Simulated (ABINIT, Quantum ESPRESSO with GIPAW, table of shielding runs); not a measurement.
# K2S in space group Fm-3m: GIPAW and the converse approach side by side, part 2 of 2

How well do two plane-wave methods agree on the shieldings of K2S in space group Fm-3m?

ABINIT 10.8.3 and Quantum ESPRESSO with GIPAW.

So far: The structure; GIPAW: ground state; GIPAW: response.

### 4. Converse method: dipole on K1; PBE, zora 0, 19 Ha, 3×3×3 (4 shifts)

Level of this step: DFT, PBE, plane-wave PAW (JTH 2.0), scalar-relativistic datasets, non-relativistic dipole terms (zora 0), shielding from the orbital moment that a nuclear dipole induces (ABINIT).

A nuclear dipole of one atomic unit is put on one atom. The ground state with the dipole is followed by the k-derivatives of the wave functions, and the induced orbital moment, with its sign turned, is the shielding tensor applied to the dipole's direction; the site's symmetry gives the rest. The dipole breaks time reversal, so the whole zone is sampled. JTH 2.0 datasets hold the cores' Lamb term.

run.abi reads:

```
ndtset 2
acell 3*1.0 Angstrom
rprim
  0.00000000 3.69550000 3.69550000
  3.69550000 0.00000000 3.69550000
  3.69550000 3.69550000 0.00000000
natom 3
ntypat 2
znucl 19 16
typat 1 1 2
xred
  0.75000000 0.75000000 0.75000000
  0.25000000 0.25000000 0.25000000
  0.00000000 0.00000000 0.00000000
pseudos "K_PBE_JTH.xml, S_PBE_JTH.xml"
ecut 19
pawecutdg 38
pawovlp -1
kptopt 3
ngkpt 3 3 3
nshiftk 4
shiftk 0.5 0.5 0.5  0.5 0 0  0 0.5 0  0 0 0.5
nband 12
occopt 1
nsym 1
symmorphi 0
istwfk *1
chkprim 0
chksymbreak 0
chksymtnons 0
optforces 0
optstress 0
pawcpxocc 2
usexcnhat 0
paral_atom 0
paral_kgb 0
prtden 0
prteig 0
prtebands 0
prtgsr 0
natnd 1
iatnd 1
atndlist 1 0 0
tolvrs1 1d-14
nstep1 50
rfddk2 1
rfdir2 1 1 1
iscf2 -3
getwfk2 -1
orbmag2 2
tolwfr2 1d-18
nstep2 30
prtwf2 0
```

Launch:

```console
$ abinit run.abi > log
```

Numbers of over 12 decimals in the logs are rounded to 6 here.

What it wrote:

```text
DATASET    1 : space group P1 (#  1); Bravais aP (primitive triclinic)
[...]
Values of the parameters that define the memory need for DATASET  1.
     intxc =       0    ionmov =       0      iscf =      17    lmnmax =      13
     lnmax =       5     mgfft =      40  mpssoang =       3    mqgrid =    3001
     natom =       3  nloc_mem =       2    nspden =       1   nspinor =       1
    nsppol =       1      nsym =       1    n1xccc =       1    ntypat =       2
    occopt =       1   xclevel =       2
       mpw =        2704          nfft =       64000          nkpt =         108
 PAW method is used; the additional fine FFT grid is defined by:
   mgfftf=        60    nfftf =    216000
[...]
DATASET    2 : space group P1 (#  1); Bravais aP (primitive triclinic)
[...]
Values of the parameters that define the memory need for DATASET  2 (RF).
     intxc =       0      iscf =      -3    lmnmax =      13     lnmax =       5
     mgfft =      40  mpssoang =       3    mqgrid =    3001     natom =       3
  nloc_mem =       2    nspden =       1   nspinor =       1    nsppol =       1
      nsym =       1    n1xccc =       1    ntypat =       2    occopt =       1
   xclevel =       2
      nfft =       64000          nkpt =         108
[...]
acell      1.8897261259E+00  1.8897261259E+00  1.8897261259E+00 Bohr
              amu      3.90983000E+01  3.20660000E+01
         atndlist      1.0000000000E+00  0.0000000000E+00  0.0000000000E+00
[...]
ecut      1.90000000E+01 Hartree
           getwfk1          0
           getwfk2         -1
            iatnd        1    0    0
             iscf1         17
             iscf2         -3
     [istwfk list left out]
              ixc     -101130
           jdtset        1    2
     [kpt list left out]
           kptopt           3
         kptrlatt        3   -3    3     -3    3    3     -3   -3    3
[...]
natnd           1
            natom           3
            nband          12
           ndtset           2
            ngfft          40      40      40
          ngfftdg          60      60      60
             nkpt         108
            nstep1         50
            nstep2         30
             nsym           1
           ntypat           2
        nucdipmom      1.0000000000E+00  0.0000000000E+00  0.0000000000E+00
[...]
occ      2.000000  2.000000  2.000000  2.000000  2.000000  2.000000
[...]
optforces           0
        optstress           0
           orbmag1          0
           orbmag2          2
        pawcpxocc           2
        pawecutdg      3.80000000E+01 Hartree
          pawovlp     -1.0000000000E+00
[...]
rfddk1          0
            rfddk2          1
            rprim      0.0000000000E+00  3.6955000000E+00  3.6955000000E+00
[...]
shiftk      5.00000000E-01  5.00000000E-01  5.00000000E-01
          spgroup           1
        symmorphi           0
           tolvrs1     1.00000000E-14
           tolvrs2     0.00000000E+00
           tolwfr1     0.00000000E+00
           tolwfr2     1.00000000E-18
            typat      1  1  2
        usexcnhat           0
           useylm           1
     [wtk list left out]
[...]
xred      7.5000000000E-01  7.5000000000E-01  7.5000000000E-01
[...]
znucl       19.00000   16.00000
[...]
dimensions: {natom: 3, nkpt: 108, mband: 12, nsppol: 1, nspinor: 1, nspden: 1, mpw: 2704, }
cutoff_energies: {ecut:  19.0, pawecutdg:  38.0, }
electrons: {nelect:   2.40000000E+01, charge:   0.00000000E+00, occopt:   1.00000000E+00, tsmear:   1.00000000E-02, }
[...]
Unit cell volume ucvol=  6.8115542E+02 bohr^3
[...]
Coarse grid specifications (used for wave-functions):
[...]
Fine grid specifications (used for densities):
[...]
6.91380166E+02                                ecore*ucvol(ha*bohr**3)
[...]
solver: {iscf: 17, nstep: 50, nline: 4, wfoptalg: 10, }
tolerances: {tolvrs: 1.00E-14, }
[...]
ETOT  1  -67.368984312559    -6.737E+01 1.253E-01 1.123E+01
 ETOT  2  -67.486163208420    -1.172E-01 3.052E-04 3.470E+00
 ETOT  3  -67.481477161574     4.686E-03 3.728E-06 1.127E+00
 ETOT  4  -67.479930192662     1.547E-03 2.276E-06 1.088E-01
 ETOT  5  -67.480309283936    -3.791E-04 2.454E-06 1.060E-02
 ETOT  6  -67.480565402665    -2.561E-04 1.588E-07 3.035E-03
 ETOT  7  -67.480591518003    -2.612E-05 1.972E-08 6.652E-04
 ETOT  8  -67.480627505677    -3.599E-05 3.717E-08 1.842E-04
 ETOT  9  -67.480641595363    -1.409E-05 3.111E-08 2.066E-05
 ETOT 10  -67.480641831721    -2.364E-07 1.761E-09 1.422E-05
 ETOT 11  -67.480641838661    -6.940E-09 8.734E-09 1.238E-05
 ETOT 12  -67.480642005450    -1.668E-07 1.119E-09 1.023E-05
 ETOT 13  -67.480641991552     1.390E-08 8.286E-10 2.180E-06
 ETOT 14  -67.480641994581    -3.029E-09 4.352E-11 3.151E-07
 ETOT 15  -67.480641994667    -8.565E-11 2.078E-10 1.077E-07
 ETOT 16  -67.480641996041    -1.374E-09 5.087E-12 4.673E-07
[...]
f-sum rule ratio=    9.9929090016E-01
 Expectation of eigenvalue derivatives (hartree) for nkpt= 108  k points:
  (in case of degenerate eigenvalues, averaged derivative)
 [levels by k-point left out]

 Nine components of 2nd-order total energy (hartree) are
 1,2,3: 0th-order hamiltonian combined with 1st-order wavefunctions
     kin0=   2.87892088E+01 eigvalue=   2.99025381E+00  local=  -2.70155070E+01  nclr dpl0=  -1.46959574E-07
 4,5,6: 1st-order hamiltonian combined with 1st and 0th-order wfs
     kin1=  -2.91212506E+01  Hartree=   0.00000000E+00     xc=   0.00000000E+00  nclr dpl1=  -1.81138665E-12
 7,8,9: eventually, occupation + non-local contributions
    edocc=   0.00000000E+00     enl0=   7.95736633E+00   enl1=   3.35895364E+00
 10: eventually, PAW "on-site" Hxc contribution: epaw1=   0.00000000E+00
 1-10 gives the relaxation energy (to be shifted if some occ is /=2.0)
   erelax=  -1.30409752E+01
 11 Contribution from 1st-order change of wavefunctions overlap
 eovl1 =  -1.59826730E-01
  No Ewald or frozen-wf contrib.: the relaxation energy is the total one
 2DEtotal=   -0.1304097523E+02 Ha. Also 2DEtotal=   -0.354863014087E+03 eV
    (  non-var. 2DEtotal :   -1.3040975230E+01 Ha)
[...]
symkpt : not enough symmetry to change the number of k points.

 Initialisation of the first-order wave-functions :
  ireadwf=   0
[...]
solver: {iscf: -3, nstep: 30, nline: 4, wfoptalg: 10, }
tolerances: {tolwfr: 1.00E-18, }
[...]
At SCF step   11   max residual=  9.99E-19 < tolwfr=  1.00E-18 =>converged.
[...]
----iterations are completed or convergence reached----
[...]
f-sum rule ratio=    9.9929090015E-01
 Expectation of eigenvalue derivatives (hartree) for nkpt= 108  k points:
  (in case of degenerate eigenvalues, averaged derivative)
 [levels by k-point left out]

 Nine components of 2nd-order total energy (hartree) are
 1,2,3: 0th-order hamiltonian combined with 1st-order wavefunctions
     kin0=   2.87892088E+01 eigvalue=   2.99025381E+00  local=  -2.70155070E+01  nclr dpl0=  -1.46959574E-07
 4,5,6: 1st-order hamiltonian combined with 1st and 0th-order wfs
     kin1=  -2.91212506E+01  Hartree=   0.00000000E+00     xc=   0.00000000E+00  nclr dpl1=  -1.81138196E-12
 7,8,9: eventually, occupation + non-local contributions
    edocc=   0.00000000E+00     enl0=   7.95736633E+00   enl1=   3.35895364E+00
 10: eventually, PAW "on-site" Hxc contribution: epaw1=   0.00000000E+00
 1-10 gives the relaxation energy (to be shifted if some occ is /=2.0)
   erelax=  -1.30409752E+01
 11 Contribution from 1st-order change of wavefunctions overlap
 eovl1 =  -1.59826730E-01
  No Ewald or frozen-wf contrib.: the relaxation energy is the total one
 2DEtotal=   -0.1304097523E+02 Ha. Also 2DEtotal=   -0.354863014083E+03 eV
    (  non-var. 2DEtotal :   -1.3040975230E+01 Ha)
[...]
symkpt : not enough symmetry to change the number of k points.

 Initialisation of the first-order wave-functions :
  ireadwf=   0
[...]
solver: {iscf: -3, nstep: 30, nline: 4, wfoptalg: 10, }
tolerances: {tolwfr: 1.00E-18, }
[...]
ETOT  2  -13.040547881344     -4.760E-02 3.903E-04 0.000E+00
 ETOT  3  -13.040969876035     -4.220E-04 7.803E-06 0.000E+00
 ETOT  4  -13.040975151526     -5.275E-06 1.406E-07 0.000E+00
 ETOT  5  -13.040975231229     -7.970E-08 3.111E-09 0.000E+00
 ETOT  6  -13.040975232585     -1.356E-09 5.858E-11 0.000E+00
 ETOT  7  -13.040975232610     -2.532E-11 1.370E-12 0.000E+00
 ETOT  8  -13.040975232611     -4.494E-13 2.588E-14 0.000E+00
 ETOT  9  -13.040975232611     -2.309E-14 6.537E-16 0.000E+00
 ETOT 10  -13.040975232611     -1.421E-14 1.197E-17 0.000E+00
 ETOT 11  -13.040975232611      0.000E+00 9.986E-19 0.000E+00

 At SCF step   11   max residual=  9.99E-19 < tolwfr=  1.00E-18 =>converged.
[...]
----iterations are completed or convergence reached----
[...]
f-sum rule ratio=    9.9929090014E-01
 Expectation of eigenvalue derivatives (hartree) for nkpt= 108  k points:
  (in case of degenerate eigenvalues, averaged derivative)
 [levels by k-point left out]

 Nine components of 2nd-order total energy (hartree) are
 1,2,3: 0th-order hamiltonian combined with 1st-order wavefunctions
     kin0=   2.87892088E+01 eigvalue=   2.99025381E+00  local=  -2.70155070E+01  nclr dpl0=  -1.46959574E-07
 4,5,6: 1st-order hamiltonian combined with 1st and 0th-order wfs
     kin1=  -2.91212506E+01  Hartree=   0.00000000E+00     xc=   0.00000000E+00  nclr dpl1=  -1.81136840E-12
 7,8,9: eventually, occupation + non-local contributions
    edocc=   0.00000000E+00     enl0=   7.95736633E+00   enl1=   3.35895364E+00
 10: eventually, PAW "on-site" Hxc contribution: epaw1=   0.00000000E+00
 1-10 gives the relaxation energy (to be shifted if some occ is /=2.0)
   erelax=  -1.30409752E+01
 11 Contribution from 1st-order change of wavefunctions overlap
 eovl1 =  -1.59826730E-01
  No Ewald or frozen-wf contrib.: the relaxation energy is the total one
 2DEtotal=   -0.1304097523E+02 Ha. Also 2DEtotal=   -0.354863014079E+03 eV
    (  non-var. 2DEtotal :   -1.3040975229E+01 Ha)
[...]
Orbital magnetic moment computed with DFPT derivative wavefunctions

 Orbital magnetic moment, Cartesian directions :
 -1.04467347E-03  4.46920566E-11 -3.75065419E-10

 Chern vector, Cartesian directions :
 -1.25617295E-09  2.66848368E-12 -3.51598141E-12

 Orbital magnetic moment, term-by-term breakdown :
     rho(1) CC :  -8.42232070E-04  3.04071354E-10 -3.23830193E-10
    rho(1) VV1 :  -3.01346851E-04 -9.37241013E-12  1.05321394E-12
    rho(1) VV2 :   1.36951292E-06  6.96300748E-13  5.41921444E-13
     rho(0) NL :   2.11081632E-03 -1.80904128E-10 -1.00374237E-10
   <L_R> terms :  -7.98161269E-04 -6.98003467E-11  4.75472973E-11
 <A0.An> terms :  -2.17058040E-05  1.28620982E-15 -3.42238644E-15
    Lamb terms :  -1.19341331E-03  0.00000000E+00  0.00000000E+00
 Chern vector, term-by-term breakdown :
  Ch CC :  -4.44727133E-07  2.60862061E-12 -3.48247008E-12
 Ch vv1 :   4.43470960E-07  5.98630642E-14 -3.35113295E-14
 Ch vv2 :  -6.88214270E-22  3.49914249E-22 -9.84401639E-22
[...]
---- first-order wavefunction calculations are completed ----

 respfn : d/dk was computed, but no 2DTE, so no DDB output.

== END DATASET(S) ==

[key lines of the parts left out:]
Total energy DC (eV): -4.36351680745758E+04
```

Along the dipole the shielding is 1044.7 ppm. The Chern vector, which should vanish, has length 1.3e-09.

### 5. Cost against result

Isotropic shieldings in ppm, all without the macroscopic shape term. Core time is summed over the runs of a row, on shared hosts.

```csv
method,functional,relativity,cutoff,mesh,core time,σ K1,σ S3
GIPAW,PBE,scalar,55 Ry,4×4×4,4.6 min,1046.2,558.5
converse,PBE,zora 0,19 Ha,"3×3×3, 4 shifts",-,1044.7,-
```

### 6. Outcome

```
σ_iso of 39K (K1), GIPAW            : 1046.2 ppm
σ_iso of 39K (K1), converse, zora 0 : 1044.7 ppm
σ_iso of 33S (S3), GIPAW            : 558.5 ppm
```

What this shows: Without spin-orbit coupling the converse values lie -1.5 ppm (K1) from GIPAW's. GIPAW's log counts at most 1 level as not converged, no more than its empty bands; which ones isn't printed. This build of gipaw.x prints that it isn't audited and that its numbers are no references by themselves. Not shown: 2 further runs without a result: ABINIT didn't converge; ABINIT (empty bands under fixed occupations) reached its time limit. GIPAW's mesh and the cutoffs were not varied. Atoms are fixed at the given structure, with no thermal motion. The shape term of a sphere, left out, would add about 8 ppm to every shielding, by GIPAW's valence susceptibility.

[Banner, clock, file and dataset-listing lines were taken out of the logs.]

[Logs are printed without paths, hosts, clocks, repeated set-up lines and the standing remarks that a program may print on its own settings, such as how far it seeks lower states.]

[Hosts, paths, dates, database ids (printed as entryN), source tags and the programs' standing remarks are cut or masked in the printed files.]

[This study's Quantum ESPRESSO runs used a patched development version (8.0dev).]
